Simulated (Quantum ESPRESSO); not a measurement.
## VPbO3 with and without spin polarisation

Wanted: the size of the moments of VPbO3 in the parallel state.

Main program and level: Quantum ESPRESSO 7.5; PBE with U = 3.2 eV on V d (ortho-atomic projectors); plane waves with SSSP 1.3 efficiency PBE potentials, no spin-orbit coupling.

Most raw output is cut from this account.

### 1. Starting point

The structure is cubic, space group Pm-3m (No. 221). The conventional cell has a = 3.933 Å, b = 3.933 Å, c = 3.933 Å, α = 90.00°, β = 90.00°, γ = 90.00°. V has 6 O at 1.97 Å nearest. Pb has 12 O at 2.78 Å nearest. Nearest to O lie 2 V at 1.97 Å and 4 Pb at 2.78 Å. Farther neighbours and most contacts between anions are not listed.

As a file:

```cif
data_structure
_symmetry_space_group_name_H-M 'P 1'
_symmetry_Int_Tables_number 1
_cell_length_a 3.9326
_cell_length_b 3.9326
_cell_length_c 3.9326
_cell_angle_alpha 90.000
_cell_angle_beta 90.000
_cell_angle_gamma 90.000
_cell_volume 60.82
loop_
_atom_site_label
_atom_site_type_symbol
_atom_site_fract_x
_atom_site_fract_y
_atom_site_fract_z
_atom_site_occupancy
V1 V 0.50000 0.50000 0.50000 1
Pb2 Pb 0.00000 0.00000 0.00000 1
O3 O 0.00000 0.50000 0.50000 1
O4 O 0.50000 0.50000 0.00000 1
O5 O 0.50000 0.00000 0.50000 1
```

The cell comes from Materials Project 2023-11-01, a database of computed structures, and need not be the stable phase.

### 2. Run 1, typed as ferro +

The signs are those of the starting moments on the seeded atoms, the atoms that are given a moment.

pw.in

```
&CONTROL
  calculation = 'scf'
  prefix = 'pwscf'
  outdir = './tmp'
  pseudo_dir = './pseudo'
  disk_io = 'nowf'
/
&SYSTEM
  ibrav = 0
  nat = 5
  ntyp = 3
  ecutwfc = 55
  ecutrho = 440
  nbnd = 33
  occupations = 'smearing'
  smearing = 'fd'
  degauss = 0.00734986
  nspin = 2
  starting_magnetization(1) = 0.1538
  starting_magnetization(2) = 0
  starting_magnetization(3) = 0
/
&ELECTRONS
  conv_thr = 1d-08
  electron_maxstep = 150
  mixing_beta = 0.3
/
ATOMIC_SPECIES
V      50.9415 v_pbe_v1.4.uspp.F.UPF
Pb    207.2000 Pb.pbe-dn-kjpaw_psl.0.2.2.UPF
O      15.9990 O.pbe-n-kjpaw_psl.0.1.UPF
CELL_PARAMETERS bohr
   7.4314840454    0.0000000000    0.0000000000
   0.0000000000    7.4314840454    0.0000000000
   0.0000000000    0.0000000000    7.4314840454
ATOMIC_POSITIONS crystal
V       0.5000000000    0.5000000000    0.5000000000
Pb      0.0000000000    0.0000000000    0.0000000000
O       0.0000000000    0.5000000000    0.5000000000
O       0.5000000000    0.5000000000    0.0000000000
O       0.5000000000    0.0000000000    0.5000000000
K_POINTS automatic
6 6 6 0 0 0
HUBBARD {ortho-atomic}
U V-3d 3.2000
```

The run is started by

```bash
$ OMP_NUM_THREADS=1 mpirun -n 2 pw.x -nk 2 -in pw.in > pw.out
```

Elapsed: 47 s, on 2 MPI ranks of Intel Xeon Platinum 8488C (Sapphire Rapids), shared host; peak memory 0.49 GiB; 93 s of CPU time.

Spin moment in the atom's sphere by atom:

| atom | spin moment in the atom's sphere (μB) |
| --- | --- |
| V1 | 1.03 |
| Pb2 | -0.01 |
| O3 | -0.11 |
| O4 | -0.11 |
| O5 | -0.11 |

This step gave:

```
smearing term TS       : 0.06284 eV
magnetization          : 1 μB
absolute magnetization : 1.722 μB
final state            : ferromagnetic
```

### 3. Run 2 (no spin polarisation)

Edit pw.in of step 2 so:

```diff
@@ -13,3 +13,3 @@
   ecutrho = 440
-  nbnd = 33
+  nbnd = 32
   occupations = 'smearing'
@@ -17,6 +17,2 @@
   degauss = 0.00734986
-  nspin = 2
-  starting_magnetization(1) = 0.1538
-  starting_magnetization(2) = 0
-  starting_magnetization(3) = 0
 /
```

Wall time 28 s (2 MPI ranks); peak memory 0.43 GiB.

Read from the output:

```yaml
smearing_term_ts: 0.07375 eV
final_state: non-magnetic (no spin polarisation)
```

### 4. An input with a fault

As a test, an input with a fault in it is run.

Edit pw.in of step 3 so:

```diff
@@ -13,3 +13,3 @@
   ecutrho = 440
-  nbnd = 32
+  nbnd = 33
   occupations = 'smearing'
@@ -17,2 +17,6 @@
   degauss = 0.00734986
+  nspin = 2
+  starting_magnetization(1) = 0.1538
+  starting_magnetization(2) = 0
+  starting_magnetization(3) = 0
 /
@@ -20,3 +24,3 @@
   conv_thr = 1d-08
-  electron_maxstep = 150
+  electron_maxstep = 50
   mixing_beta = 0.3
@@ -27,7 +31,7 @@
 O      15.9990 O.pbe-n-kjpaw_psl.0.1.UPF
-CELL_PARAMETERS bohr
-   7.4314840454    0.0000000000    0.0000000000
-   0.0000000000    7.4314840454    0.0000000000
-   0.0000000000    0.0000000000    7.4314840454
-ATOMIC_POSITIONS crystal
+CELL_PARAMETERS angstrom
+   3.9325720000    0.0000000000    0.0000000000
+   0.0000000000    3.9325720000    0.0000000000
+   0.0000000000    0.0000000000    3.9325720000
+ATOMIC_POSITIONS angstrom
 V       0.5000000000    0.5000000000    0.5000000000
```

It took 69 s on 2 MPI ranks; peak memory 0.53 GiB; 2.3 min of CPU time.

Convergence was reached, yet the input spoils the result.

The fault in the input: positions in crystal units declared as angstrom.

Side by side:

| quantity | this run | same start on sound input | difference |
| --- | --- | --- | --- |
| largest moment (μB) | 0 | 1.0347 | -1.03 |
| magnetization (μB) | 0 | 1 | -1 |
| absolute magnetization (μB) | 0 | 1.722 | -1.72 |

One result that differs is the largest moment, 0 μB against 1.03 μB.

### 5. Energies of the orders

An order is kept where moments of 0.15 μB or more survive with the typed signs; meshes match where a doubled cell samples the same k points as the first cell.

Orders:

| start | final state | typed order kept | energy over the lowest (meV a seeded atom) | largest site moment (μB) | net moment (μB a cell of the first run) | mesh matched | CPU time (s) |
| --- | --- | --- | --- | --- | --- | --- | --- |
| ferro + | ferromagnetic | yes | 0 | 1.035 | 1 | yes | 92.72 |
| no spin polarisation | non-magnetic | - | 370.2 | 0 | 0 | yes | 55.69 |

### 6. Occupations of the corrected shells in the lowest state

Occupations of the Hubbard shells:

| block | type | shell | spin | electrons | occupation numbers |
| --- | --- | --- | --- | --- | --- |
| 1 | V | 3d | up | 2.309 | 0.310 0.310 0.563 0.563 0.563 |
| 1 | V | 3d | down | 0.928 | 0.129 0.129 0.129 0.270 0.270 |

### 7. Results

```yaml
state_found: ferromagnetic (from ferro +)
largest_site_moment: 1.03 μB
state_without_moments_under_the_same_u: 370 meV a seeded atom higher
```

In words: Under a U the spinless run pays the Hubbard penalty of a partly filled shell, so its energy overstates what forming the moments gains. No opposed start was run, so this says nothing of the order that the crystal takes. Energies are free energies at an electronic temperature of 1160 K, which lowers moments and differences where the moments are itinerant. The smearing term is large for its width, so states at the Fermi level are partly filled: at this level the cell is a metal or has a gap of a few widths at most. Degenerate orbitals of a corrected shell are partly filled. Whether a state of lower symmetry lies under this one was not tested; under a U it often does.

[Logs and program files are shortened in this print: banners, set-up blocks, solver, clock and traceback lines can be left out without a mark of their own.]

[Logs are printed without paths, hosts, clocks, repeated set-up lines and the standing remarks that a program may print on its own settings, such as how far it seeks lower states.]

[Hosts, paths, dates, database ids (printed as entryN), source tags and the programs' standing remarks are cut or masked in the printed files.]

[Where a cell is said to come from a database of computed structures, the database is the Materials Project.]
